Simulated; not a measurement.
# Charge state +1 of Ga_i (8-fold void) in ZnGa2S4 (P-42m), part 2 of 3

How does the lattice of ZnGa2S4 (P-42m) respond to Ga_i (8-fold void) at charge +1, and which states lie at the filling edge? The model is a cell of 56 host atoms with 1 Ga put in.

Plane-wave PAW DFT, PBEsol; relaxation and single points of a defect supercell at fixed charge in a uniform background.

So far: The structure; Relaxation, PBEsol.

### Step 3. Levels and charges at this geometry

Level of this step: plane-wave PAW DFT, PBEsol; single point of a charged defect supercell on the structure relaxed with PBEsol.

This run also reports how far each state near the gap is spread.

The input, qp1.point/input.yaml:

```yaml
crystal:
  checkpoint: "../qp1.relax.run"
  host: checkpoint
total_charge: 1
basis:
  ecutwfc: 420
  xc_grid: 2
hamiltonian:
  xc: pbesol
kpoints:
  mp_grid: { grid: [1, 1, 1], shift: [0.25, 0.25, 0.25] }
scf:
  occupations: { method: fixed }
  max_iter: 60
output:
  forces: true
  eigenvalues: true
  charged_corrections:
    epsilon: [6.37, 6.37, 6.3]
    static_epsilon: [9.81, 9.81, 9.2]
    defect_position: [0.0, 1.0, 0.25]
  eigenstates: { localisation: true }
  populations: true
  band_densities: [{ bands: [v1, v1] }, { bands: [c1, c1] }]
  write_density: true
  write_potential: true
  volumetric_format: npy
checkpoint:
  read: "../qp1.relax.run"
  write: "../qp1.point.run"
  compress: false
  write_wavefunctions: false
  write_every: 100000
```

The run is started by

```console
$ dft run input.yaml --threads 4 --pin off --max-ram 6594MiB --backend cpu --events-out ev --progress --plain --runs-dir out
```

Numbers of over 12 decimals in the logs are rounded to 6 here.

Log:

```text
[...]
crystal.checkpoint: the structure is that of <dir>, a `relax` run, at its step 17: its result, under pbesol at a charge of 1 e; 57 atoms read, 0 with a starting moment; crystal.structure_sha256 for this input is
[...]
Crystal: 57 atoms, lattice volume = 1133.260 Å³
Basis set: ecut = 420 eV, 22207 PW (Γ), exchange–correlation on 144×144×144 points (8 copies of the dense FFT grid, shifted against one another)
Bands: 311, of which v1, the nominal top of the filled ones, is band 254 counted from 1 (253 counted from 0)
Symmetry: 1 space group operations
[...]
k-points: 1
[...]
Stability of the state it starts from, as read at its close in the unpolarized treatment: not read negative (Ritz values of 1 − χ₀K, real part plus size of imaginary part, from 1.1 to 1.2, by its mixing steps under no symmetry)
[...]
SCF iter   1: F=—  HF=-118244.653957 eV  |F-HF|=—  |Δ(HF+E_count)|=         —  Δρ=1.60e-6  dr2=4.17e-8  ethr=2.60e-11  ⟨swp⟩=3.0  Hψ=767  notcnv=0
[...]
SCF iter   2: F=-118244.653957 eV  HF=-118244.653957 eV  |F-HF|=3.23e-9  |Δ(HF+E_count)|=   7.65e-9  Δρ=9.79e-7  dr2=1.88e-8  ethr=8.22e-12  ⟨swp⟩=7.0  Hψ=1722  notcnv=0
SCF 1 converged in 2 iterations: F = -118244.653957 eV  dr2 = 1.88e-8
[...]
SCF converged after 2 iterations
Free energy (F): -118244.653957 eV
[...]
Internal energy: -118244.653957 eV  (E = F + TS)
E sigma→0 (E₀):  -118244.653957 eV
Fermi energy:    6.662376 eV
[...]
--- Forces (eV/Å), atoms counted from 1 ---
  atom   1  Zn     0.00035145    -0.00134155     0.00593877
  atom   2  Ga    -0.00243860     0.00228750     0.00208401
  atom   3  Ga     0.00181104     0.00742784     0.00144875
  [... 1 atom left out ...]
  atom   5  S      0.00126451    -0.00342804    -0.00147200
  [... 10 atoms left out ...]
  atom  16  Ga    -0.00097136    -0.00083881     0.00125071
  [... 3 atoms left out ...]
  atom  20  S      0.00384955     0.00428373    -0.00425045
  [... 10 atoms left out ...]
  atom  31  Ga     0.00185075     0.00256062     0.00363112
  [... 3 atoms left out ...]
  atom  35  S     -0.00460293    -0.00086176    -0.00589761
  [... 10 atoms left out ...]
  atom  46  S     -0.00031050     0.00178200    -0.00228967
  [... 10 atoms left out ...]
  atom  57  Ga    -0.00140451    -0.00088825     0.00154525
  max |Σ_I F_I| component: 9.87e-6 eV/Å
[...]
F Makov-Payne    = n/a  (the rows are of the electrons' constant alone; dft place-levels tells what screens the charge)
[...]
--- Band table (eV) ---
[...]
--- Löwdin populations: 57 sites ---
  site symbol       q [e]
     0     Zn     10.7052
     1     Ga     12.7449
     2     Ga     12.8626
  [... 1 atom left out ...]
     4      S      6.2933
  [... 10 atoms left out ...]
    15     Ga     12.7145
  [... 3 atoms left out ...]
    19      S      6.3248
  [... 10 atoms left out ...]
    30     Ga     12.7058
  [... 3 atoms left out ...]
    34      S      6.1936
  [... 10 atoms left out ...]
    45      S      6.2430
  [... 10 atoms left out ...]
    56     Ga     12.9589
  spilling = 0.006506 (of n_electrons = 508.000000)
--- Band densities, each state counted as filled ---
  window                                       electrons  max residual (eV)  cut levels
  bands: [v1, v1]                               2.000000             2.4e-9           0
  bands: [c1, c1]                               2.000000             4.2e-5           0
```

It took 13 s on 4 threads of Intel Xeon Platinum 8488C (Sapphire Rapids), shared host; peak memory 2.1 GiB.

States next to the filling edge at the first k-point, on the run's own zero (eigenstates.tsv). The participation number counts the atoms that a state is spread over, of 57; bands count from 0.

```
spin  band  energy (eV)  occupation  participation  largest share on  share
both   248        5.565        2.00           26.0               S40   0.12
both   249        5.617        2.00           19.6                S6   0.12
both   250        5.765        2.00           15.8               S41   0.13
both   251        5.823        2.00           32.5               S42   0.06
both   252        5.880        2.00           17.9               S13   0.17
both   253        6.662        2.00            8.3               S20   0.22
both   254        8.409        0.00           28.1              Ga31   0.08
both   255        8.620        0.00           28.4               Ga2   0.08
both   256        8.902        0.00           40.1              Ga31   0.05
both   257        8.971        0.00           35.3              Ga31   0.07
both   258        9.039        0.00           40.0               Ga3   0.06
```

Under PBEsol at one point at (¼, ¼, ¼), the highest filled state is spread over 8 of 57 atoms, and the lowest empty one, 1.75 eV above it, is spread over 28 of 57 atoms.

Löwdin populations of the atoms near the centre, and their excess over far atoms of the same element, which can also hold differences between inequivalent host sites (the log counts sites from 0):

| atom | distance from the centre (Å) | electrons | excess |
| --- | --- | --- | --- |
| Ga57 | 0.68 | 12.959 | 0.201 |
| S46 | 2.04 | 6.243 | -0.085 |
| S35 | 2.06 | 6.194 | -0.135 |
| Ga31 | 2.65 | 12.706 | -0.052 |
| Ga3 | 2.71 | 12.863 | 0.105 |
| Ga2 | 2.78 | 12.745 | -0.013 |
| Zn1 | 2.80 | 10.705 | 0.004 |
| S20 | 2.87 | 6.325 | -0.003 |

Smooth density of the highest filled band in the ac plane at fractional y = 1.000, through the centre, with atoms of Zn and Ga within 0.45 Å of it.

Ten even steps from '0' (0.00 Å⁻³) to '9' (0.16 Å⁻³), each cell a mean:
```
00000000000000000000000000000
00000000000000000000000000000
00000000000000000000000000000
00000000000000000000000000000
00000000000000000000000000000
00000000000000000000000000000
00000000000000000000000000000
00000000000000000000000000000
00000000000000000000000000000
00000000000000000000000000000
00000000000000000000000000000
00000000000000000000000000000
00000000000000000000000000000
00000000000000000000000000000
00000000000000000000000000000
00122110000000000000000000000
00156542100000000000000000000
10179852100000000000000000000
13578730000000000000000000000
01233321000000000000000000000
00000000000000000000000000000
00000000000000000000000000000
00000000000000000000000000000
00000000000000000000000000000
```
Columns run along a (10.3 Å), rows up along c (10.6 Å). Atoms in or near the plane, at fractional coordinates: Zn at (0.01, 0.99), Ga at (0.26, 0.22), Zn at (0.00, 0.54), Ga at (0.25, 0.75), Zn at (0.50, 0.00), Ga at (0.74, 0.25), Zn at (0.49, 0.50), Ga at (0.74, 0.75), Ga at (0.05, 0.28).

Smooth density of the lowest empty band in the ac plane at fractional y = 1.000, through the centre, with atoms of Zn and Ga within 0.45 Å of it.

Values in units of 1e-2 Å⁻³, 13 rows by 16 columns, each cell a mean:
```
 0.1  0.0  0.0  0.0  0.0  0.0  0.0  0.0  0.1  0.0  0.0  0.1  0.1  0.2  0.4  0.3
 0.0  0.1  0.1  0.0  0.0  0.0  0.0  0.0  0.0  0.0  0.0  0.0  0.0  0.0  0.0  0.0
 0.0  0.0  0.1  0.3  0.0  0.2  0.0  0.0  0.0  0.0  0.0  0.0  0.0  0.0  0.0  0.0
 0.0  0.0  0.4  0.6 -0.3  0.4  0.0  0.0  0.0  0.0  0.0  0.0  0.0  0.0  0.0  0.0
 0.0  0.0  0.2  0.9  0.9  0.2  0.0  0.0  0.0  0.0  0.0  0.1  0.1  0.0  0.0  0.0
 0.3  0.0  0.1  0.3  0.3  0.1  0.1  0.1  0.1  0.0  0.0  0.0  0.0  0.0  0.0  0.2
 0.2  0.0  0.1  0.1  0.2  0.2  0.2  0.3  0.5  0.0  0.0  0.0  0.0  0.0  0.0  0.1
 0.1  0.1  0.1  0.0  0.1  0.1  0.1  0.1  0.1  0.1  0.1  0.1  0.0  0.0  0.0  0.0
 1.0  0.4  0.1  0.0  0.0  0.0  0.0  0.0  0.0  0.1  0.1  0.3  0.6  0.3  0.1  0.7
 0.5  0.1  0.1  0.3  0.2  0.1  0.0  0.0  0.0  0.0  0.6 -0.7 -1.7  1.9  0.2  1.0
 0.2  0.1  0.3  0.7  0.5  0.2  0.0  0.0  0.0  0.0  0.8  3.2  4.5  2.5  0.2  0.3
 0.3  0.2  0.3  0.4  0.4  0.1  0.0  0.0  0.0  0.0  0.2  1.3  2.1  1.2  0.5  0.3
 0.3  0.3  0.1  0.1  0.1  0.0  0.0  0.1  0.1  0.0  0.0  0.2  0.5  0.6  0.8  0.7
```
Columns run along a (10.3 Å), rows up along c (10.6 Å). Atoms in or near the plane, at fractional coordinates: Zn at (0.01, 0.99), Ga at (0.26, 0.22), Zn at (0.00, 0.54), Ga at (0.25, 0.75), Zn at (0.50, 0.00), Ga at (0.74, 0.25), Zn at (0.49, 0.50), Ga at (0.74, 0.75), Ga at (0.05, 0.28).

Electrostatic potential energy in the ac plane at fractional y = 1.000, through the centre, with atoms of Zn and Ga within 0.45 Å of it. With pseudopotentials it is smooth inside the atoms' cores, unlike the true potential.

Ten even steps from '_' (-29 eV) to '@' (11 eV), each cell a mean:
```
____--##@@@@@@@@@@@@@@%%++______::##@@@@@@@@@@@@@@@@%%--__
::--**%%@@@@@@@@@@@@@@@@%%++----**%%@@@@@@@@@@@@@@@@%%**--
##%%%%@@@@@@@@@@@@@@@@@@@@%%%%%%@@@@@@@@@@@@@@@@@@@@@@@@%%
@@@@@@@@@@%%##**##%%@@@@@@@@@@@@@@@@@@%%##****%%%%@@@@@@@@
@@@@@@@@%%**------++%%@@@@@@@@@@@@@@%%**------==##@@@@@@@@
@@@@@@@@%%==--------##@@@@@@@@@@@@@@%%==--------**%%@@@@@@
@@@@@@@@%%==--------##@@@@@@@@@@@@@@%%++--------##@@@@@@@@
@@@@@@@@%%##++====**%%@@@@@@@@@@@@@@@@##++====**%%@@@@@@@@
##%%@@@@@@%%%%%%%%%%@@@@@@@@@@@@@@@@@@@@%%%%%%%%@@@@@@%%%%
::==##%%@@@@@@@@@@@@@@@@%%%%####%%@@@@@@@@@@@@@@@@@@%%++::
____==%%@@@@@@@@@@@@@@%%**::..::++%%@@@@@@@@@@@@@@@@##::__
____++%%@@@@@@@@@@@@@@%%--______::##@@@@@@@@@@@@@@@@##::__
::==##@@@@@@@@@@@@@@@@%%==______--##@@@@@@@@@@@@@@@@%%**--
%%%%%%@@@@@@@@@@@@@@@@@@##==--==##%%@@@@@@@@@@@@@@@@@@%%%%
%%##%%%%@@@@@@@@@@@@@@@@@@%%%%%%@@@@@@@@@@@@@@@@@@@@@@%%%%
++====**%%@@@@@@@@@@@@@@@@@@@@@@@@@@@@%%##**##%%%%%%%%%%##
--------##%%##****%%@@@@@@@@@@@@@@@@%%**------==##%%%%%%++
--------****==----==%%@@@@@@@@@@@@@@%%==::------**%%@@%%++
==--==**##++--------##@@@@@@@@@@@@@@%%++----::--**%%@@%%##
%%##%%%%%%**------==##@@@@@@@@@@@@@@@@##++====**%%%%@@@@%%
@@@@@@@@@@%%##****##%%@@@@@@@@@@@@@@@@@@%%%%%%%%@@@@@@@@@@
%%%%@@@@@@@@@@%%%%@@@@@@@@%%####%%@@@@@@@@@@@@@@@@@@@@%%%%
::--**%%@@@@@@@@@@@@@@%%##--..::++%%@@@@@@@@@@@@@@@@%%##==
____--%%@@@@@@@@@@@@@@%%==______..**@@@@@@@@@@@@@@@@%%--__
```
Columns run along a (10.3 Å; values clipped at the 3rd and 97th percentile), rows up along c (10.6 Å). Atoms in or near the plane, at fractional coordinates: Zn at (0.01, 0.99), Ga at (0.26, 0.22), Zn at (0.00, 0.54), Ga at (0.25, 0.75), Zn at (0.50, 0.00), Ga at (0.74, 0.25), Zn at (0.49, 0.50), Ga at (0.74, 0.75), Ga at (0.05, 0.28).

### Step 4. One more run at this charge

The first relaxation is repeated from another random start, with a change in its input.

The input, qp1.try0/input.yaml:

```yaml
crystal:
  lattice:
    - [10.31580253, 0.0, 0.0]
    - [0.0, 10.31580253, 0.0]
    - [0.0, 0.0, 10.64936177]
  atoms:
    - { symbol: Zn, position: [0.0, 0.0, 0.0] }
    - { symbol: Ga, position: [0.0, 0.25, 0.25] }
    - { symbol: Ga, position: [0.25, 0.0, 0.25] }
[... 1 atom line left out ...]
    - { symbol: S, position: [0.13272649, 0.13272649, 0.12003803] }
[... 2 atom lines left out ...]
    - { symbol: Zn, position: [0.0, 0.0, 0.5] }
[... 7 atom lines left out ...]
    - { symbol: Ga, position: [0.0, 0.75, 0.25] }
[... 1 atom line left out ...]
    - { symbol: S, position: [0.36727351, 0.86727351, 0.12003803] }
[... 1 atom line left out ...]
    - { symbol: S, position: [0.13272649, 0.86727351, 0.37996197] }
[... 10 atom lines left out ...]
    - { symbol: Ga, position: [0.75, 0.0, 0.25] }
[... 3 atom lines left out ...]
    - { symbol: S, position: [0.86727351, 0.13272649, 0.37996197] }
[... 10 atom lines left out ...]
    - { symbol: S, position: [0.86727351, 0.86727351, 0.12003803] }
[... 10 atom lines left out ...]
    - { symbol: Ga, position: [0.0, 1.0, 0.25] }
  host:
    repeats: [2, 2, 2]
    atoms:
      - { symbol: Zn, position: [0.0, 0.0, 0.0] }
      - { symbol: Ga, position: [0.0, 0.5, 0.5] }
      - { symbol: Ga, position: [0.5, 0.0, 0.5] }
      - { symbol: S, position: [0.73454701, 0.73454701, 0.24007607] }
      - { symbol: S, position: [0.26545299, 0.26545299, 0.24007607] }
      - { symbol: S, position: [0.26545299, 0.73454701, 0.75992393] }
      - { symbol: S, position: [0.73454701, 0.26545299, 0.75992393] }
total_charge: 1
basis:
  ecutwfc: 420
  xc_grid: 2
hamiltonian:
  xc: pbesol
kpoints:
  mp_grid: { grid: [1, 1, 1], shift: [0.25, 0.25, 0.25] }
scf:
  occupations: { method: fixed }
  max_iter: 60
output:
  forces: true
  charged_corrections:
    epsilon: [6.37, 6.37, 6.3]
    static_epsilon: [9.81, 9.81, 9.2]
    defect_position: [0.0, 1.0, 0.25]
relax:
  f_tol: 0.02
  max_steps: 40
  random_displacement: { amplitude: 0.05, seed: 8891 }
  constraints:
    - { sites: [3, 8, 9, 10, 12, 13, 14, 16, 20, 21, 22, 23, 24, 25, 27, 28, 29, 33, 35, 36, 37, 38, 39, 40, 42, 43, 44, 46, 49, 50, 51, 53, 54, 55], fix: xyz }
```

Log:

```text
[...]
Crystal: 57 atoms, lattice volume = 1133.260 Å³
Basis set: ecut = 420 eV, 22207 PW (Γ), exchange–correlation on 144×144×144 points (8 copies of the dense FFT grid, shifted against one another)
Bands: 311, of which v1, the nominal top of the filled ones, is band 254 counted from 1 (253 counted from 0)
Symmetry: 1 space group operations
k-points: 1
[...]
SCF iter   1: F=—  HF=-118241.578721 eV  |F-HF|=—  |Δ(HF+E_count)|=         —  Δρ=8.47e-3  dr2=1.42e0  ethr=1.77e-3  ⟨swp⟩=4.0  Hψ=960  notcnv=0  defer=55
[...]
SCF iter   8: F=-118241.165696 eV  HF=-118241.165696 eV  |F-HF|=3.48e-7  |Δ(HF+E_count)|=   5.73e-7  Δρ=1.78e-5  dr2=6.02e-6  ethr=1.97e-9  ⟨swp⟩=4.0  Hψ=1077  notcnv=0
SCF 1 converged in 8 iterations: F = -118241.165696 eV  dr2 = 6.02e-6
[...]
relax step   1: F+E_penalty+E_count = -118241.16569589 eV  Δ(F+E_penalty+E_count) = +0.000e0 eV  max|allowed force component| = 3.329e0 eV/Å  Δτ_max = 0.0000 Å  (8 SCF iters, dr2 threshold 1.00e-5 eV, accepted)
[...]
relax step   2: F+E_penalty+E_count = -118242.74514343 eV  Δ(F+E_penalty+E_count) = -1.579e0 eV  max|allowed force component| = 1.236e0 eV/Å  Δτ_max = 0.1637 Å  (7 SCF iters, dr2 threshold 1.00e-4 eV, accepted)
[...]
relax step   5: F+E_penalty+E_count = -118243.57657247 eV  Δ(F+E_penalty+E_count) = -1.420e-1 eV  max|allowed force component| = 3.026e-1 eV/Å  Δτ_max = 0.1138 Å  (5 SCF iters, dr2 threshold 1.00e-4 eV, accepted)
[...]
[... 2 atoms left out ...]
  atom   8  Zn     0.00319969    -0.00123871     0.00136811
  [... 7 atoms left out ...]
  atom  16  Ga    -0.00032643     0.00098846     0.00140283
  [... 3 atoms left out ...]
  atom  20  S      0.00128055    -0.00045098    -0.00374789
  [... 10 atoms left out ...]
  atom  31  Ga     0.00156660     0.00002571    -0.00426517
  [... 3 atoms left out ...]
  atom  35  S      0.00471904     0.00761723    -0.00401744
  [... 10 atoms left out ...]
  atom  46  S      0.00161229     0.00084757    -0.00563230
  [... 10 atoms left out ...]
  atom  57  Ga     0.00021188    -0.00172611     0.00152489
  max |Σ_I F_I| component: 6.08e-5 eV/Å
[...]
E_corr1          = +0.195992  (monopole, in the medium of both constants, with the held ions' static answer)
[...]
--- Band table (eV) ---
[...]
--- Relaxed structure (15 steps of the walk, 14 accepted, 0 SCFs on fresh bases) ---
  F+E_penalty+E_count = -118244.47661987 eV   max|allowed force component| = 1.130e-2 eV/Å
  atoms:
    - { symbol: Zn, position: [0.015009, 0.010174, -0.011107] }
    - { symbol: Ga, position: [0.030145, 0.261042, 0.219816] }
    - { symbol: Ga, position: [0.267093, 0.008640, 0.230794] }
    [... 1 atom left out ...]
    - { symbol: S, position: [0.171428, 0.139752, 0.083647] }
    [... 2 atoms left out ...]
    - { symbol: Zn, position: [-0.015672, 0.000886, 0.532993] }
    [... 7 atoms left out ...]
    - { symbol: Ga, position: [0.001096, 0.742064, 0.249430] }
    [... 3 atoms left out ...]
    - { symbol: S, position: [0.121009, 0.894009, 0.367142] }
    [... 10 atoms left out ...]
    - { symbol: Ga, position: [0.717751, -0.001457, 0.272106] }
    [... 3 atoms left out ...]
    - { symbol: S, position: [0.822483, 0.114229, 0.424002] }
    [... 10 atoms left out ...]
    - { symbol: S, position: [0.877990, 0.894285, 0.137730] }
    [... 10 atoms left out ...]
    - { symbol: Ga, position: [-0.022792, 1.051004, 0.278615] }
[key lines of the parts left out:]
SCF converged after 5 iterations
Free energy (F): -118244.476620 eV
Fermi energy:    6.696009 eV
```

The job ended after 2.4 min (4 threads; peak memory 2.1 GiB).

The run converged with other settings, drawn as a test and not checked for convergence; the results below rest on the first set.

What was changed: neighbours alone relax (within 4.5 A).

Its energy stands 0.177 eV above that of the sound run.

(Part 2 of 3 ends here.)

[Logs are printed without paths, hosts, clocks, repeated set-up lines and the standing remarks that a program may print on its own settings, such as how far it seeks lower states.]

[Hosts, paths, dates, database ids (printed as entryN), source tags and the programs' standing remarks are cut or masked in the printed files.]

[A defect's name tells the site on which it was built; relaxed atoms can leave that site.]

[For some hosts the program warned that the k-mesh of the response run may be too coarse for force constants and the static dielectric constant; such warnings are not shown here.]
